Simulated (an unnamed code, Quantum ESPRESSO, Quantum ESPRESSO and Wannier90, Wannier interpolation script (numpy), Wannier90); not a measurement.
## CrSe2: intrinsic Hall effects

Wanted: a Wannier model of CrSe2 with spin–orbit coupling, checked against the run, and its Hall response.

Program: Quantum ESPRESSO and Wannier90. Level of theory: PBE, plane waves, spinors with spin–orbit coupling; Wannier interpolation. Results are calculated unless marked as measured.

### Step 1. The starting structure

Symmetry: P-3m1, No. 164, trigonal system. Conventional cell: a = 3.528 Å, b = 3.528 Å, c = 5.773 Å, α = 90.00°, β = 90.00°, γ = 120.00°. Nearest to Cr lie 6 Se at 2.49 Å. Nearest to Se lie 3 Cr at 2.49 Å. Farther neighbours and most contacts between anions are not listed.

As a file:

```cif
data_structure
_symmetry_space_group_name_H-M 'P-3m1'
_symmetry_Int_Tables_number 164
_cell_length_a 3.5281
_cell_length_b 3.5281
_cell_length_c 5.7730
_cell_angle_alpha 90.000
_cell_angle_beta 90.000
_cell_angle_gamma 120.000
_cell_volume 62.23
loop_
_atom_site_label
_atom_site_type_symbol
_atom_site_symmetry_multiplicity
_atom_site_Wyckoff_symbol
_atom_site_fract_x
_atom_site_fract_y
_atom_site_fract_z
_atom_site_occupancy
Cr1 Cr 1 a 0.00000 0.00000 0.00000 1
Se1 Se 2 d 0.66667 0.33333 0.75285 1
```

The cell is taken from the Materials Project. The cell comes from a database of computed structures and need not be a phase that has been made.

### Step 2. SCF on spinors

Without spin–orbit coupling the anomalous Hall conductivity of a collinear magnet vanishes, so the run uses two-component states. It also sets the energy scale for the windows of the Wannier step. With the coupling on, the direction of the moments lowers the symmetry and decides which components may be finite.

Starting order: parallel moments, majority spin along (0.00, 0.00, 1.00).

scf.in

```
&control
  calculation = 'scf', prefix = 'w', outdir = './tmp', pseudo_dir = './pseudo'
/
&system
  ibrav = 0, nat = 3, ntyp = 2
  ecutwfc = 80
  occupations = 'smearing', smearing = 'fd', degauss = 0.003675
  nbnd = 59
  noncolin = .true., lspinorb = .true.
  starting_magnetization(1) = 0.321, angle1(1) = 0.0000, angle2(1) = 0.0000
/
&electrons
  conv_thr = 1e-09, mixing_beta = 0.4, mixing_mode = 'plain', electron_maxstep = 100
/
CELL_PARAMETERS angstrom
 3.52806580 0.00000000 0.00000000
 -1.76403290 3.05539461 0.00000000
 0.00000000 0.00000000 5.77302686
ATOMIC_SPECIES
 Cr 1.0 Cr.upf
 Se 1.0 Se.upf
ATOMIC_POSITIONS crystal
 Cr 0.00000000 0.00000000 0.00000000
 Se 0.66666667 0.33333333 0.75285101
 Se 0.33333333 0.66666667 0.24714899
K_POINTS automatic
 7 7 4 0 0 0
```

On the command line:

```sh
$ OMP_NUM_THREADS=1 mpirun -n 4 pw.x -nk 4 -in scf.in > scf.out
```

What it wrote:

```text
[excerpt: banner, timings and solver notes left out]
Program PWSCF v.7.5 starts
     bravais-lattice index     =            0
     lattice parameter (alat)  =       6.6671  a.u.
     unit-cell volume          =     419.9564 (a.u.)^3
     number of atoms/cell      =            3
     number of atomic types    =            2
     number of electrons       =        46.00
     number of Kohn-Sham states=           59
     kinetic-energy cutoff     =      80.0000  Ry
     charge density cutoff     =     320.0000  Ry
     scf convergence threshold =      1.0E-09
     mixing beta               =       0.4000
     number of iterations used =            8  plain     mixing
     Exchange-correlation= PBE
                           (   1   4   3   4   0   0   0)
     Noncollinear calculation with spin-orbit
     celldm(1)=   6.667078  celldm(2)=   0.000000  celldm(3)=   0.000000
     celldm(4)=   0.000000  celldm(5)=   0.000000  celldm(6)=   0.000000
     crystal axes: (cart. coord. in units of alat)
               a(1) = (   1.000000   0.000000   0.000000 )
               a(2) = (  -0.500000   0.866025   0.000000 )
               a(3) = (   0.000000   0.000000   1.636315 )
     reciprocal axes: (cart. coord. in units 2 pi/alat)
               b(1) = (  1.000000  0.577350 -0.000000 )
               b(2) = (  0.000000  1.154701  0.000000 )
               b(3) = (  0.000000 -0.000000  0.611129 )
     PseudoPot. # 1 for Cr read from file:
     ./pseudo/Cr.upf
     Pseudo is Norm-conserving + core correction, Zval = 14.0
     Generated using ONCVPSP code by D. R. Hamann
     PseudoPot. # 2 for Se read from file:
     ./pseudo/Se.upf
     Pseudo is Norm-conserving + core correction, Zval = 16.0
     Generated using ONCVPSP code by D. R. Hamann
     atomic species   valence    mass     pseudopotential
     Cr               14.00     1.00000     Cr( 1.00)
     Se               16.00     1.00000     Se( 1.00)
     12 Sym. Ops., with inversion, found
   Cartesian axes
     site n.     atom                  positions (alat units)
         1        Cr     tau(   1) = (   0.0000000   0.0000000   0.0000000  )
         2        Se     tau(   2) = (   0.5000000   0.2886751   1.2319014  )
         3        Se     tau(   3) = (  -0.0000000   0.5773503   0.4044136  )
     number of k points=    28  Fermi-Dirac smearing, width (Ry)=  0.0037
                       cart. coord. in units 2pi/alat
        k(    1) = (   0.0000000   0.0000000   0.0000000), wk =   0.0051020
[... cut ...]
    12.4427  12.5227  12.6823  12.8723  13.7615  13.8031  16.5405  16.8742
    17.4054  18.0193  18.5904
          k = 0.0000 0.4949-0.1528 (  5060 PWs)   bands (ev):
   -62.4276 -59.6523 -37.7552 -37.7546 -37.7191 -37.7185 -37.7182 -37.7178
   -37.7077 -37.7067 -36.8767 -36.8762 -36.8441 -36.8427 -36.8226 -36.8209
   -36.8155 -36.8151 -36.8136 -36.8114 -36.8092 -36.8085 -34.2552 -33.9091
   -33.5008 -31.2811 -30.9454 -30.6888  -2.4029  -2.2102  -2.1626  -1.9757
     4.9823   5.1775   5.9929   6.0007   7.3867   7.4377   7.9549   7.9988
     8.1057   8.1756   8.7463   8.7928   9.1837   9.5789   9.7047  11.2581
    12.4101  12.6646  12.7659  12.8622  13.8020  14.0937  15.5463  15.8301
    16.7612  17.2438  18.0873
          k =-0.1429 0.4124-0.1528 (  5064 PWs)   bands (ev):
   -62.4277 -59.6524 -37.7551 -37.7547 -37.7189 -37.7185 -37.7183 -37.7179
   -37.7076 -37.7068 -36.8766 -36.8764 -36.8439 -36.8428 -36.8223 -36.8214
   -36.8155 -36.8152 -36.8132 -36.8117 -36.8092 -36.8086 -34.2539 -33.9095
   -33.4996 -31.2796 -30.9459 -30.6874  -2.6161  -2.4388  -2.1296  -1.9342
     5.5883   5.7606   6.0218   6.1653   7.2164   7.3511   7.6266   7.7589
     7.8318   8.1309   8.4689   8.7425   9.3304   9.7248  10.0648  11.8799
    12.0967  12.2794  12.5924  12.8258  13.2817  13.9600  16.6177  16.8877
    18.0655  18.4693  18.5397
     the Fermi energy is    10.0946 ev
!    total energy              =    -662.94985810 Ry
     estimated scf accuracy    <          1.5E-10 Ry
     smearing contrib. (-TS)   =      -0.00109390 Ry
     internal energy E=F+TS    =    -662.94876419 Ry
     The total energy is F=E-TS. E is the sum of the following terms:
     one-electron contribution =    -374.23431729 Ry
     hartree contribution      =     199.23068202 Ry
     xc contribution           =    -123.27296189 Ry
     ewald contribution        =    -364.67216703 Ry
     total magnetization       =     0.00    -0.00     2.20 Bohr mag/cell
     absolute magnetization    =     3.26 Bohr mag/cell
     convergence has been achieved in  13 iterations
     XML data file, charge density, pseudopotentials, collected wavefunctions
     Called by init_run:
     Called by electrons:
     Called by c_bands:
     Called by *egterg:
     Called by h_psi:
                                        0.00s GPU  (     435 calls)
     General routines
     Parallel routines
=------------------------------------------------------------------------------=
   JOB DONE.
=------------------------------------------------------------------------------=
=------------------------------------------------------------------------------=
   JOB DONE.
=------------------------------------------------------------------------------=
```

Run time: 82 s. Hardware: 4 MPI ranks of Arm Neoverse V2, shared host.

This step gave:

```yaml
fermi_energy: 10.09 eV
magnetization: 0, 0, 2.2 μB
absolute_magnetization: 3.26 μB
```

Spin moment in the sphere by atom:

| atom | x (μB) | y (μB) | z (μB) | size |
| --- | --- | --- | --- | --- |
| Cr1 | 0.00 | 0.00 | 2.47 | 2.47 |
| Se2 | 0.00 | 0.00 | -0.19 | 0.19 |
| Se3 | 0.00 | 0.00 | -0.19 | 0.19 |

The run ends ferromagnetic, in the typed pattern.

### Step 3. Reference path

A path that lies mostly off the mesh serves as the test of the interpolation.

bands.in

```
&control
  calculation = 'bands', prefix = 'w', outdir = './tmp', pseudo_dir = './pseudo', verbosity = 'low'
/
&system
  ibrav = 0, nat = 3, ntyp = 2
  ecutwfc = 80
  occupations = 'smearing', smearing = 'fd', degauss = 0.003675
  nbnd = 59
  noncolin = .true., lspinorb = .true.
  starting_magnetization(1) = 0.321, angle1(1) = 0.0000, angle2(1) = 0.0000
/
&electrons
  conv_thr = 1e-09, mixing_beta = 0.4, mixing_mode = 'plain', electron_maxstep = 100, diago_full_acc = .true.
/
CELL_PARAMETERS angstrom
 3.52806580 0.00000000 0.00000000
 -1.76403290 3.05539461 0.00000000
 0.00000000 0.00000000 5.77302686
ATOMIC_SPECIES
 Cr 1.0 Cr.upf
 Se 1.0 Se.upf
ATOMIC_POSITIONS crystal
 Cr 0.00000000 0.00000000 0.00000000
 Se 0.66666667 0.33333333 0.75285101
 Se 0.33333333 0.66666667 0.24714899
K_POINTS crystal_b
6
 0.00000000 0.00000000 0.00000000 10
 0.50000000 -0.00000000 0.00000000 10
 0.33333333 0.33333333 0.00000000 10
 0.00000000 0.00000000 0.00000000 10
 0.00000000 0.00000000 0.50000000 10
 0.50000000 -0.00000000 0.50000000 10
```

On the command line:

```sh
$ OMP_NUM_THREADS=1 mpirun -n 4 pw.x -nk 4 -in bands.in > bands.out
```

What it wrote:

```text
[excerpt: banner, timings and solver notes left out]
[banner, memory and clock lines left out]
     bravais-lattice index     =            0
     lattice parameter (alat)  =       6.6671  a.u.
     unit-cell volume          =     419.9564 (a.u.)^3
     number of atoms/cell      =            3
     number of atomic types    =            2
     number of electrons       =        46.00
     number of Kohn-Sham states=           59
     kinetic-energy cutoff     =      80.0000  Ry
     charge density cutoff     =     320.0000  Ry
     Exchange-correlation= PBE
[...]
-37.7076 -37.7067 -36.8768 -36.8763 -36.8440 -36.8427 -36.8226 -36.8211
   -36.8151 -36.8147 -36.8137 -36.8115 -36.8089 -36.8084 -34.2561 -33.9088
   -33.5018 -31.2822 -30.9452 -30.6899  -2.2642  -2.1615  -2.0797  -1.9576
     4.6956   4.9185   5.5314   5.5877   7.3022   7.3686   7.9159   8.0032
     8.8388   8.9347   8.9985   9.2679   9.3236   9.4030   9.6786  11.1233
    12.3567  12.4307  12.6645  12.8321  13.5586  14.1354  15.8481  15.8702
    15.9212  16.3457  17.2871
     XML data file, pseudopotentials, collected wavefunctions
                                        0.00s GPU  (     650 calls)
                                        0.00s GPU  (     650 calls)
```

It took 1.7 min on 4 MPI ranks.

### Step 4. States on the Wannier mesh

This interface needs every point of a uniform mesh, without symmetry, and many empty states for the outer window.

nscf.in

```
&control
  calculation = 'nscf', prefix = 'w', outdir = './tmp', pseudo_dir = './pseudo', verbosity = 'low'
/
&system
  ibrav = 0, nat = 3, ntyp = 2
  ecutwfc = 80
  occupations = 'smearing', smearing = 'fd', degauss = 0.003675
  nbnd = 72
  noncolin = .true., lspinorb = .true.
  starting_magnetization(1) = 0.321, angle1(1) = 0.0000, angle2(1) = 0.0000
  nosym = .true., noinv = .true.
/
&electrons
  conv_thr = 1e-09, mixing_beta = 0.4, mixing_mode = 'plain', electron_maxstep = 100, diago_full_acc = .true.
/
CELL_PARAMETERS angstrom
 3.52806580 0.00000000 0.00000000
 -1.76403290 3.05539461 0.00000000
 0.00000000 0.00000000 5.77302686
ATOMIC_SPECIES
 Cr 1.0 Cr.upf
 Se 1.0 Se.upf
ATOMIC_POSITIONS crystal
 Cr 0.00000000 0.00000000 0.00000000
 Se 0.66666667 0.33333333 0.75285101
 Se 0.33333333 0.66666667 0.24714899
K_POINTS crystal
75
 0.0000000000 0.0000000000 0.0000000000 0.01333333
 0.0000000000 0.0000000000 0.3333333333 0.01333333
 0.0000000000 0.0000000000 0.6666666667 0.01333333
 ... (the rest of the uniform mesh)
```

On the command line:

```sh
$ OMP_NUM_THREADS=1 mpirun -n 4 pw.x -nk 4 -in nscf.in > nscf.out
```

What it wrote:

```text
[excerpt: banner, timings and solver notes left out]
[banner, memory and clock lines left out]
     bravais-lattice index     =            0
     lattice parameter (alat)  =       6.6671  a.u.
     unit-cell volume          =     419.9564 (a.u.)^3
     number of atoms/cell      =            3
     number of atomic types    =            2
     number of electrons       =        46.00
     number of Kohn-Sham states=           72
     kinetic-energy cutoff     =      80.0000  Ry
     charge density cutoff     =     320.0000  Ry
[...]
5.7188   5.8984   6.0400   6.2253   7.2640   7.3934   7.6906   7.7046
     7.8498   8.2405   8.9231   9.0938   9.2773   9.8596  10.2257  11.8292
    11.9500  12.2692  12.5270  12.5877  13.1340  13.6440  17.4771  17.7317
    17.7833  18.1096  18.7739  19.0030  19.8632  20.0905  20.1928  20.2307
    20.2847  20.5668  21.4398  21.6823  23.0079  23.2555  24.5349  24.5872
     the Fermi energy is    10.1518 ev
     (compare with:    10.0946 eV, computed in scf)
     XML data file, pseudopotentials, collected wavefunctions
                                        0.00s GPU  (    1129 calls)
                                        0.00s GPU  (    1129 calls)
```

The job ended after 3.3 min (4 MPI ranks).

### Step 5. The interface to Wannier90

Overlaps between neighbouring points give spreads and the position operator; the spin matrices serve the spin current.

pw2wan.in

```
&inputpp
  outdir = './tmp', prefix = 'w', seedname = 'w'
  write_mmn = .true., write_amn = .true., write_spn = .true., spn_formatted = .true., write_uHu = .true.
/
```

On the command line:

```sh
$ OMP_NUM_THREADS=1 mpirun -n 4 pw2wannier90.x -in pw2wan.in > pw2wannier90.out
```

What it wrote:

```text
[excerpt: banner, timings and solver notes left out]
[banner, memory and clock lines left out]
     Reading nscf_save data
     ./tmp/w.save/
     IMPORTANT: XC functional enforced from input :
     Exchange-correlation= PBE
                           (   1   4   3   4   0   0   0)
     Any further DFT definition will be discarded
     Please, verify this is what you really want
     Reading collected, re-writing distributed wavefunctions
      Spin CASE ( non-collinear )
  Wannier mode is: standalone
  -----------------
  *** Reading nnkp
  -----------------
[...]
0.000000    0.000000    0.000000  0  1  1    1.000000
    0.000000    0.000000    0.000000  2  1  1    1.000000
[... cut ...]
  ---------------
  Number of local k points =       75
  MMN calculated
  ------------------
  *** Compute  Spin
  ------------------
  Number of local k points =       75
  SPIN calculated
  ----------------
  *** Compute Orb
  ----------------
  *** Compute  uHu
  Number of local k points =       75
  uHu calculated
  *** SHC terms are not computed
  ----------------
  *** Write bands
  ----------------
  *** Plot info is not printed
  *** Parity info is not printed
  ------------
  *** Stop pp
  ------------
     Internal routines:
     Internal routines:
```

The job ended after 71 s (4 MPI ranks; 4.7 min of CPU time).

### Step 6. Wannier90

Wannier90 first disentangles the subspace, then fixes the gauge.

w.win

```
num_wann = 28
num_bands = 44
exclude_bands = 1-28
dis_win_max = 22.75
dis_froz_max = 13.09
dis_num_iter = 200
dis_conv_tol = 1e-7
dis_mix_ratio = 0.8
num_iter = 200
conv_tol = 1e-6
conv_window = 4
num_print_cycles = 50
guiding_centres = true
spinors = true
spn_formatted = true
write_u_matrices = true
begin projections
f=0.000000,0.000000,0.000000:s;d
f=0.666667,0.333333,0.752851:s;p
f=0.333333,0.666667,0.247149:s;p
end projections
begin unit_cell_cart
ang
 3.52806580 0.00000000 0.00000000
 -1.76403290 3.05539461 0.00000000
 0.00000000 0.00000000 5.77302686
end unit_cell_cart
begin atoms_frac
Cr 0.00000000 0.00000000 0.00000000
Se 0.66666667 0.33333333 0.75285101
Se 0.33333333 0.66666667 0.24714899
end atoms_frac
mp_grid = 5 5 3
begin kpoints
 0.0000000000 0.0000000000 0.0000000000
 0.0000000000 0.0000000000 0.3333333333
 0.0000000000 0.0000000000 0.6666666667
 ... (the rest of the uniform mesh)
end kpoints
```

On the command line:

```sh
$ OMP_NUM_THREADS=1 mpirun -n 4 wannier90.x w > wannier90.out
```

What it wrote:

```text
[excerpt: banners, tables of k-points and intermediate centres left out]
                                    SYSTEM
                                    ------
                              Lattice Vectors (Ang)
                    a_1     3.528066   0.000000   0.000000
                    a_2    -1.764033   3.055395   0.000000
                    a_3     0.000000   0.000000   5.773027
                   Unit Cell Volume:      62.23111  (Ang^3)
                        Reciprocal-Space Vectors (Ang^-1)
                    b_1     1.780915   1.028212  -0.000000
                    b_2     0.000000   2.056424   0.000000
                    b_3     0.000000  -0.000000   1.088369
 *----------------------------------------------------------------------------*
 |   Site       Fractional Coordinate          Cartesian Coordinate (Ang)     |
 +----------------------------------------------------------------------------+
 | cr   1   0.00000   0.00000   0.00000   |    0.00000   0.00000   0.00000    |
 | se   1   0.66667   0.33333   0.75285   |    1.76403   1.01846   4.34623    |
 | se   2   0.33333   0.66667   0.24715   |   -0.00000   2.03693   1.42680    |
 *----------------------------------------------------------------------------*
                                ------------
                                K-POINT GRID
                                ------------
             Grid size =  5 x  5 x  3      Total points =   75
 *---------------------------------- MAIN ------------------------------------*
 |  Number of Wannier Functions               :                28             |
 |  Number of Objective Wannier Functions     :                28             |
[... cut ...]
[... further iterations ...]
    100    -0.193E-01     0.1312731450       39.3081194775       2.09  <-- CONV
    150    -0.989E-03     0.0280593873       39.0925844512       2.84  <-- CONV
    200    -0.500E-03     0.0190896998       39.0576907888       3.58  <-- CONV
 Final State
  WF centre and spread    1  ( -0.000000, -0.000000,  0.000000 )     3.78044325
  WF centre and spread    2  (  0.000001,  0.000000,  0.000000 )     4.19921003
  WF centre and spread    3  ( -0.000000, -0.000000, -0.000000 )     0.73111416
  WF centre and spread    4  (  0.000000,  0.000000,  0.000000 )     1.02729704
  WF centre and spread    5  (  0.000000, -0.000000, -0.000000 )     0.76923863
  WF centre and spread    6  ( -0.000000,  0.000000,  0.000000 )     0.86345412
  WF centre and spread    7  ( -0.000000,  0.000000, -0.000000 )     0.76834077
  WF centre and spread    8  (  0.000000, -0.000000,  0.000000 )     0.86315062
  WF centre and spread    9  ( -0.000000,  0.000000, -0.000000 )     0.75785355
  WF centre and spread   10  (  0.000000, -0.000000,  0.000000 )     0.96380891
  WF centre and spread   11  (  0.000000,  0.000000,  0.000000 )     0.75910446
  WF centre and spread   12  ( -0.000000, -0.000000, -0.000000 )     0.96501941
  WF centre and spread   13  (  2.071905,  1.358752,  4.098210 )     1.43670040
  WF centre and spread   14  (  2.121521,  1.341477,  4.129418 )     1.36015652
  WF centre and spread   15  (  1.846348,  1.072925,  4.885208 )     1.48856990
  WF centre and spread   16  (  1.823580,  1.031375,  4.882336 )     1.37747174
  WF centre and spread   17  (  1.257462,  1.118019,  4.263551 )     1.45540912
  WF centre and spread   18  (  1.274481,  1.181267,  4.236234 )     1.37088305
  WF centre and spread   19  (  1.876727,  0.521212,  4.224532 )     1.45085183
  WF centre and spread   20  (  1.833875,  0.519011,  4.184473 )     1.36478632
  WF centre and spread   21  ( -0.307860,  1.696637,  1.674823 )     1.43669985
  WF centre and spread   22  ( -0.357529,  1.713946,  1.643587 )     1.36015777
  WF centre and spread   23  ( -0.082323,  1.982467,  0.887821 )     1.48856980
  WF centre and spread   24  ( -0.059519,  2.024027,  0.890687 )     1.37747182
  WF centre and spread   25  (  0.506574,  1.937387,  1.509467 )     1.45541024
  WF centre and spread   26  (  0.489534,  1.874087,  1.536821 )     1.37087905
  WF centre and spread   27  ( -0.112702,  2.534181,  1.548497 )     1.45085168
  WF centre and spread   28  ( -0.069813,  2.536390,  1.588551 )     1.36478673
  Sum of centres and spreads ( 14.112263, 24.443157, 46.184215 )    39.05769076
         Spreads (Ang^2)       Omega I      =    33.193949865
        ================       Omega D      =     0.015063445
                               Omega OD     =     5.848677479
    Final Spread (Ang^2)       Omega Total  =    39.057690789
 Writing checkpoint file w.chk... done
 *---------------------------------------------------------------------------*
 |                               PLOTTING                                    |
 *---------------------------------------------------------------------------*
 *===========================================================================*
 *===========================================================================*
 All done: wannier90 exiting
```

This step gave:

| Quantity | Value |
| --- | --- |
| gauge-invariant spread | 33.19 Å² |
| diagonal spread | 0.01506 Å² |
| off-diagonal spread | 5.849 Å² |
| total spread | 39.06 Å² |

(Continued in part 2 of 4.)

[Logs and program files are shortened in this print: banners, set-up blocks, solver, clock and traceback lines can be left out without a mark of their own.]

[Logs are printed without paths, hosts, clocks, repeated set-up lines and the standing remarks that a program may print on its own settings, such as how far it seeks lower states.]

[Hosts, paths, dates, database ids (printed as entryN), source tags and the programs' standing remarks are cut or masked in the printed files.]

[Where a cell is said to come from a database of computed structures, the database is the Materials Project.]

[Lattice constants of own cells that a recipe calls measured were typed without a cited source.]
